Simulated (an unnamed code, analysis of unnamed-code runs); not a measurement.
# The vacancy V_C in SiC (F-43m) at charge +2, part 2 of 2

Wanted: the geometry of V_C at charge +2 in SiC (F-43m), and the states that it brings. We take a cell of 54 host atoms with 1 C taken out.

unnamed code; plane-wave PAW DFT, PBE; relaxation and single points of a defect supercell at fixed charge in a uniform background.

So far: Set-up; Geometry, PBE.

## 3. Single point on the relaxed structure

Level of this step: plane-wave PAW DFT, PBE; single point of a charged defect supercell on the structure relaxed with PBE; PAW set soft_1 (unnamed code).

Defect states can disperse in a cell of this size, so the energy is taken again at a 2×2×2 shifted mesh, on the relaxed structure. This run also reports how far each state near the gap is spread, and the spin density at the nuclei.

The sampling is now a 2×2×2 shifted mesh.

qp2_M2.point/input.yaml

```yaml
crystal:
  checkpoint: "../qp2_M2.relax_smeared.run"
  host: checkpoint
total_charge: 2
basis:
  ecutwfc: 420
  xc_grid: 2
hamiltonian:
  xc: pbe
  pseudopotentials: { kind: paw, paw: { folder: soft_1 } }
kpoints:
  mp_grid: { grid: [2, 2, 2], shift: [0.5, 0.5, 0.5] }
magnetization:
  spin_polarized: true
  initial_magnetization: 2
  spin_locking: { lock_magnetization: hard }
scf:
  occupations: { method: fermi_dirac, width: 0.01 }
  max_iter: 100
output:
  forces: true
  eigenvalues: true
  charged_corrections:
    epsilon: 7.06
    static_epsilon: 10.43
    defect_position: [0.416667, 0.416667, 0.416667]
  eigenstates: { localisation: true }
  populations: true
  efg: {}
  band_densities: [{ bands: [v1, v1] }, { bands: [c1, c1] }]
  write_density: true
  write_potential: true
  volumetric_format: npy
checkpoint:
  read: "../qp2_M2.relax_smeared.run"
  write: "../qp2_M2.point.run"
  compress: false
  write_wavefunctions: false
  write_every: 100000
```

Launch:

```
$ dft run input.yaml --threads 4 --pin off --max-ram 7536MiB --backend cpu --events-out ev --progress --plain --runs-dir out
```

Numbers of over 12 decimals in the logs are rounded to 6 here.

Output:

```text
[...]
Warning: the atoms were moved onto the symmetric positions of the space group found under crystal.symmetry.tolerance 1.0e-5 (fractional; [...]
Warning: crystal.symmetry: narrowed to the stabiliser of the k-point mesh — unitary ops 2 → 1; [...]
Warning: checkpoint.read: the run can stay near the saved state's solution: 34 site(s) moved relative to the saved geometry (max |Δs| = 4.895e-6 fractional); [...]
crystal.checkpoint: the structure is that of <dir>, a `relax` run, at its step 9: its result, under pbe at a charge of 2 e; 53 atoms read, 0 with a starting moment; crystal.structure_sha256 for this input is
[...]
Crystal: 53 atoms, lattice volume = 566.950 Å³
Basis set: ecut = 420 eV, 11017 PW (Γ), exchange–correlation on 128×128×128 points (8 copies of the dense FFT grid, shifted against one another)
Bands: 159, of which v1, the nominal top of the filled ones, is band 105 counted from 1 (104 counted from 0)
Symmetry: 1 space group operations
k-points: 4 of 8 (time reversal used)
[...]
Starting moments: Σ|m| = 2 μB on 53 of 53 sites; this step starts from the density that it was given
[...]
iter 1 solved again at ethr=3.80e-4 eV; its pass at ethr=3.10e-3 eV (dr2=7.98e-1 eV) is discarded
[...]
SCF iter  10: F=-23717.643120 eV  HF=-23717.643120 eV  |F-HF|=2.26e-10  |Δ(HF+E_count)|=   2.09e-9  Δρ=1.72e-7 (↑1.72e-7 ↓1.58e-7)  dr2=5.62e-10  dr2_m=5.32e-11  M=2.000 μB ∫|m|=2.041 μB  ethr=1.97e-12  ⟨swp⟩=7.5  Hψ=5928  notcnv=0
SCF 1 converged in 10 iterations: F = -23717.643120 eV  dr2 = 5.62e-10
[...]
SCF converged after 10 iterations
Stability checked in part: among states of this total moment the steps that led to this state did not find it unstable. No probe was made; neither looks for a lower state of another moment (fixed_total_moment; see scf.lower_state_search)
Magnetization: 2.0000 μB (106.0000 up, 104.0000 down)
Absolute magnetization: 2.0434 μB (∫|ρ↑−ρ↓|, with the PAW one-centre terms)
[...]
Per-site moments (μB) at R_I (Å): [(0.00315765, 0.779563), (0.022633, 0.777927), (0.00536152, 0.777927), [... 50 left out ...]
Free energy (F): -23717.643120 eV
[...]
Internal energy: -23717.640901 eV  (E = F + TS)
E sigma→0 (E₀):  -23717.642010 eV
Entropy (-TS):   -0.002219 eV (-0.042 meV/atom)
Fermi energy:    9.821730 (↑ 10.877358, ↓ 8.798219) eV
[...]
--- Forces (eV/Å), atoms counted from 1 ---
  atom   1  Si     0.18210556    -0.08246896    -0.07229264
  atom   2  C     -0.08511180    -0.01659588     0.00670572
  [... 13 atoms left out ...]
  atom  16  C      0.02152985    -0.12624153     0.08200250
  [... 9 atoms left out ...]
  atom  26  C     -0.14492710     0.05539470    -0.07417669
  atom  27  Si    -0.10492626    -0.11033901     0.32960343
  atom  28  Si     0.09265207     0.07810498     0.45082877
  atom  29  C     -0.08047791     0.10436625    -0.05781434
  [... 1 atom left out ...]
  atom  31  C     -0.13958715     0.18560103     0.02352267
  atom  32  Si     0.11077472    -0.00381404    -0.37094882
  atom  33  C     -0.27728768     0.06063125     0.07420932
  [... 5 atoms left out ...]
  atom  39  C     -0.12670273     0.02212554     0.11871347
  [... 4 atoms left out ...]
  atom  44  Si    -0.02406864     0.07968898    -0.38997738
  [... 9 atoms left out ...]
  max |Σ_I F_I| component: 3.74e-6 eV/Å
--- PAW observables at the nuclei: V_zz in 10²¹ V/m², potentials from the cell's mean, atoms counted from 1 ---
  [... 30 lines on atoms farther from the defect left out ...]
  atom  16  C  V_zz =    +0.915630   η = 0.4915   by run symmetry: allowed
            electrostatic potential = -417.910137 V   contact ρ = 868.051484 e/Å³   contact ρ_s (e/Å³): all electrons +0.082095, valence +0.093763
  [... 18 lines on atoms farther from the defect left out ...]
  atom  26  C  V_zz =    +0.875321   η = 0.1424   by run symmetry: allowed
[...]
atom  27  Si V_zz =    +5.435360   η = 0.3105   by run symmetry: allowed
[...]
atom  28  Si V_zz =    +5.663904   η = 0.2968   by run symmetry: allowed
[...]
atom  29  C  V_zz =    +0.863022   η = 0.1520   by run symmetry: allowed
[...]
atom  31  C  V_zz =    +0.525195   η = 0.8328   by run symmetry: allowed
[...]
atom  32  Si V_zz =    +5.415769   η = 0.2958   by run symmetry: allowed
[...]
atom  33  C  V_zz =    +0.382086   η = 0.2583   by run symmetry: allowed
[...]
atom  39  C  V_zz =    +0.921482   η = 0.4932   by run symmetry: allowed
[...]
atom  44  Si V_zz =    +5.524631   η = 0.2527   by run symmetry: allowed
[...]
--- Charged-cell corrections in eV (Makov–Payne, q = +2.000 e, ε = 7.060 of the electrons, 10.430 with the ions) ---
[...]
E_corr1          = +1.423536  (monopole, q²α_M/2εL)
  F Makov-Payne    = n/a  (the rows are of the electrons' constant alone; dft place-levels tells what screens the charge)
[...]
--- Band table (eV; the first three rows and the last of 8) ---
[...]
[... further k-points left out ...]
--- Löwdin populations: 53 sites ---
  site symbol       q [e]    m [muB]
     0     Si      2.9778    -0.0020
     1      C      4.8913     0.0374
  [... 13 atoms left out ...]
    15      C      4.8620     0.0251
  [... 9 atoms left out ...]
    25      C      4.8523     0.0421
    26     Si      3.1948     0.1287
    27     Si      3.1947     0.1571
    28      C      4.8532     0.0465
  [... 1 atom left out ...]
    30      C      4.8709     0.0394
    31     Si      3.2022     0.1927
    32      C      4.8712     0.0578
  [... 5 atoms left out ...]
    38      C      4.8619     0.0254
  [... 4 atoms left out ...]
    43     Si      3.1985     0.1970
  [... 9 atoms left out ...]
  spilling = 0.009399 (of n_electrons = 210.000000)
--- Band densities, each state counted as filled ---
  window                                       electrons  max residual (eV)  cut levels
  bands: [v1, v1]                    1.000000 + 1.000000             1.0e-4           0
  bands: [c1, c1]                    1.000000 + 1.000000             3.5e-4           0
```

Elapsed: 65 s, on 4 threads of Arm Neoverse V2, shared host; peak memory 2.1 GiB.

In the SCF lines HF is the Harris–Foulkes energy and dr2 the Hartree energy of the density residual, in eV; the loop may stop once dr2 is under the threshold and the program's other checks hold. Hψ counts applications of the Hamiltonian.

Under PBE at a 2×2×2 shifted mesh the largest force component on this structure is 0.45 eV/Å, so it isn't at rest in these settings.

States next to the filling edge at the first k-point, on the run's own zero (eigenstates.tsv). The participation number counts the atoms that a state is spread over, of 53; bands count from 0.

| spin | band | energy (eV) | occupation | participation | largest share on | share |
| --- | --- | --- | --- | --- | --- | --- |
| down | 97 | 8.209 | 1.00 | 28.4 | C47 | 0.08 |
| down | 98 | 8.254 | 1.00 | 30.5 | C35 | 0.08 |
| down | 99 | 8.326 | 1.00 | 36.5 | C39 | 0.05 |
| down | 100 | 8.349 | 1.00 | 37.1 | C53 | 0.05 |
| down | 101 | 8.434 | 1.00 | 36.4 | C41 | 0.05 |
| down | 102 | 8.502 | 1.00 | 36.7 | C18 | 0.05 |
| down | 103 | 8.887 | 0.00 | 33.8 | C37 | 0.05 |
| down | 104 | 8.989 | 0.00 | 32.2 | C14 | 0.05 |
| down | 105 | 11.192 | 0.00 | 10.7 | Si27 | 0.24 |
| down | 106 | 11.531 | 0.00 | 23.6 | Si28 | 0.15 |
| down | 107 | 11.640 | 0.00 | 39.3 | Si32 | 0.07 |
| up | 100 | 8.315 | 1.00 | 35.5 | C53 | 0.05 |
| up | 101 | 8.373 | 1.00 | 36.2 | C41 | 0.05 |
| up | 102 | 8.425 | 1.00 | 36.7 | C18 | 0.04 |
| up | 103 | 8.820 | 1.00 | 33.6 | C37 | 0.05 |
| up | 104 | 8.898 | 1.00 | 32.2 | C14 | 0.05 |
| up | 105 | 10.845 | 0.96 | 10.9 | Si27 | 0.23 |
| up | 106 | 11.374 | 0.00 | 13.7 | Si28 | 0.21 |
| up | 107 | 11.529 | 0.00 | 22.1 | Si32 | 0.12 |
| up | 108 | 11.709 | 0.00 | 41.9 | Si28 | 0.07 |
| up | 109 | 11.783 | 0.00 | 46.0 | Si27 | 0.06 |
| up | 110 | 11.867 | 0.00 | 27.0 | Si32 | 0.10 |

Under PBE at the first k-point of a 2×2×2 shifted mesh, the highest filled state is spin up, spread over 11 of 53 atoms, and the lowest empty one, 1.96 eV below it, is spin down, spread over 34 of 53 atoms.

Löwdin populations of the atoms near the centre, and their excess over far atoms of the same element, which can also hold differences between inequivalent host sites (the log counts sites from 0):

| atom | distance from the centre (Å) | electrons | excess |
| --- | --- | --- | --- |
| Si27 | 1.95 | 3.195 | 0.218 |
| Si28 | 1.95 | 3.195 | 0.218 |
| Si32 | 1.96 | 3.202 | 0.225 |
| Si44 | 1.97 | 3.198 | 0.221 |
| C26 | 3.05 | 4.852 | -0.033 |
| C29 | 3.05 | 4.853 | -0.032 |
| C16 | 3.06 | 4.862 | -0.023 |
| C39 | 3.06 | 4.862 | -0.023 |

The largest moments in the atoms' spheres: Si44 0.04, Si32 0.04, C33 0.04, C18 0.04, C37 0.04, C14 0.04 μB.

Contact couplings A = (2/3) μ0 ge μB gN μN ρs / (2S h), for each element's most abundant magnetic isotope:

| atom | isotope | distance from the centre (Å) | contact spin density (e/Å³) | A (MHz) |
| --- | --- | --- | --- | --- |
| Si44 | 29Si | 1.97 | 1.22 | -80.6 |
| Si32 | 29Si | 1.96 | 1.22 | -80.1 |
| Si28 | 29Si | 1.95 | 1.04 | -68.3 |
| Si27 | 29Si | 1.95 | 0.869 | -57.2 |
| Si7 | 29Si | 4.77 | 0.280 | -18.4 |
| Si19 | 29Si | 4.77 | 0.277 | -18.2 |
| Si3 | 29Si | 4.77 | 0.240 | -15.8 |
| Si9 | 29Si | 4.77 | 0.188 | -12.4 |
| Si21 | 29Si | 4.77 | 0.188 | -12.4 |
| C24 | 13C | 3.12 | 0.148 | 12.4 |

Spin density in the ac plane at fractional y = 0.417, through the centre, with atoms of C within 0.45 Å of it.

Ten even steps from '_' (-0.001 e/Å³) to '@' (0.078 e/Å³), each cell a mean:
```
____________________________________________......__
______________________________________________......
________________________________________________....
____________________________________..______________
__________________....____________..::..____________
____..::..________::::....__________......__________
____..::..__________..::::..__________..::..________
________________________....____________......______
____________........________________________________
__________..::----::..______________________________
__________..::====--..______________________________
....______..::----::..____________....______________
..::::..____::::::..______....____..::....__________
::::----____::--::..____..----::____----::::....__..
....::--::__..----..____..==##**::__..--::::........
..____....____..::::____..==%%@@++..__..............
________________......____::**@@**::________________
__________________________..::====..________________
______________________________....__________________
__________________..________________________________
....______________::..______________......__________
__......__________..::::..__________..::..__________
____..::..____________..::..____________..__________
______....______________....______________......____
```
Columns run along a (9.3 Å), rows up along c (9.3 Å). Atoms in or near the plane, at fractional coordinates: C at (0.08, 0.08), C at (0.08, 0.42), C at (0.08, 0.75), C at (0.42, 0.09), C at (0.42, 0.75), C at (0.75, 0.08), C at (0.75, 0.42), C at (0.75, 0.75).

Valence density in the ac plane at fractional y = 0.417, through the centre, with atoms of C within 0.45 Å of it. It is the smooth field of the valence electrons, not physical close to the nuclei.

Ten even steps from '0' (0.1 e/Å³) to '9' (1.7 e/Å³), each cell a mean:
```
12222221112111211122222211
11100011111000011111000111
32100001222000001332000012
55310001344200001454200002
69841001378620002589520002
69984111379963112599952112
48996311259995211379974212
24565321235664311245654211
12222221112222211122222211
11100011111000011111000111
32100000110000001332000012
55310000000000001454200002
69841000000000001489620002
69984110000000001489962112
48996311100000111369984212
24565321110000111235654211
12222211110000011122222211
11100011111000011111100111
32100001232100001332100012
45310001355310001354200002
69841001379731001488520002
69984111379973111489952112
48997311258985211379984212
24665321124554321245664311
```
Columns run along a (9.3 Å), rows up along c (9.3 Å). Atoms in or near the plane, at fractional coordinates: C at (0.08, 0.08), C at (0.08, 0.42), C at (0.08, 0.75), C at (0.42, 0.09), C at (0.42, 0.75), C at (0.75, 0.08), C at (0.75, 0.42), C at (0.75, 0.75).

Electrostatic potential energy in the ac plane at fractional y = 0.417, through the centre, with atoms of C within 0.45 Å of it. With pseudopotentials it is smooth inside the atoms' cores, unlike the true potential.

Ten even steps from '0' (-45 eV) to '9' (13 eV), each cell a mean:
```
47899974458999863468999853
57899987557999986568999975
78999999878999998888999998
77899999988999999878999999
52379999842589999722699999
50038999840058999720179999
74016877862037877851058877
67657865677558854677578754
57899874468999864468999853
57899987668999986568999975
78999999888999998778999998
77899999999999999877999999
52379999999999999732599999
50038999999999999720069999
74116877899999877762048877
67657865589999854577568754
47899874468999863358999853
57899987668999985457999975
78999999888999998778999998
87899999877899999878999999
52379999841489999733699999
60027999840048999720169999
84016877873037877851048877
68657864578668854677568754
```
Columns run along a (9.3 Å; values clipped at the 3rd and 97th percentile), rows up along c (9.3 Å). Atoms in or near the plane, at fractional coordinates: C at (0.08, 0.08), C at (0.08, 0.42), C at (0.08, 0.75), C at (0.42, 0.09), C at (0.42, 0.75), C at (0.75, 0.08), C at (0.75, 0.42), C at (0.75, 0.75).

From the caveats of place-levels on the PBE run of this state at a 2×2×2 shifted mesh, each cut to its opening words:

- charge +2 (2 μB): how wide its charge is, is not read beside other atoms or cores, and a band state would take no correction
- charge +2 (2 μB): the host's ions (past the first shell or, of a walk that freed a part, those that it held) aren't shown at rest: they stand up to 0.050 Å off their sites, 0.18 [...]
- charge +2 (2 μB): its sublattices stand up to 0.0060 Å off the host's, which by the two runs' forces adds about +0.02 eV to its energy against the host's, and moves the band [...]
- charge +2 (2 μB): its moments are held at its close (magnetization.spin_locking), by a field of 1.040 eV a Bohr magneton, and its energy and levels are of the state that this [...]

## 4. Outcome

| Quantity | Value |
| --- | --- |
| charge | +2 |
| total moment | 2.00 μB, locked in the input |
| energy over the lowest state of this charge, uncorrected | 1.88 eV |
| energy gained in the first finished relaxation of this state as set up | 1.68 eV, from the randomly displaced start |
| largest displacement from the ideal sites | 0.10 Å |
| atoms nearest to the centre | Si 1.95, Si 1.95, Si 1.96, Si 1.97, C 3.05, C 3.05, C 3.06, C 3.06 Å |
| highest filled state at the first k-point | spin up, spread over 11 of 53 atoms |
| lowest empty state at the first k-point | 1.96 eV below it, spin down, spread over 34 of 53 atoms |

What this shows: At charge +2 the cell relaxes by 1.68 eV from its start (a figure that depends in part on that start) in its first finished relaxation; after the last one (PBE) atoms stand up to 0.10 Å from the ideal sites; at the first k-point the highest filled state is spread over 11 of 53 atoms and the lowest empty one lies 1.96 eV below it. place-levels (PBE) holds charge +2 at 0 μB (lowest) and 2 μB (1.76 eV over the lowest), and puts (+2/+1) at 1.04 eV above the valence top, with a gap of 1.37 eV. Another run of this charge, with another spin or start, lies 1.88 eV lower under PBE at a 2×2×2 shifted mesh, so this is not the ground state. The energy fell by 1.678 eV from the randomly displaced start; against the sites as typed, Si44 ends farthest off, by 0.10 Å, once the mean shift is taken out. Under PBE the spin or a carrier reads as spread out; as far as it is, those hyperfine couplings shrink as the cell grows and aren't those of a centre alone. Keep in mind: PBE makes the gap too small and tends to spread out bound carriers; force components of up to 0.45 eV/Å remain in a run at the final settings.

[Logs are printed without paths, hosts, clocks, repeated set-up lines and the standing remarks that a program may print on its own settings, such as how far it seeks lower states.]

[Hosts, paths, dates, database ids (printed as entryN), source tags and the programs' standing remarks are cut or masked in the printed files.]

[A defect's name tells the site on which it was built; relaxed atoms can leave that site.]

[For some hosts the program warned that the k-mesh of the response run may be too coarse for force constants and the static dielectric constant; such warnings are not shown here.]
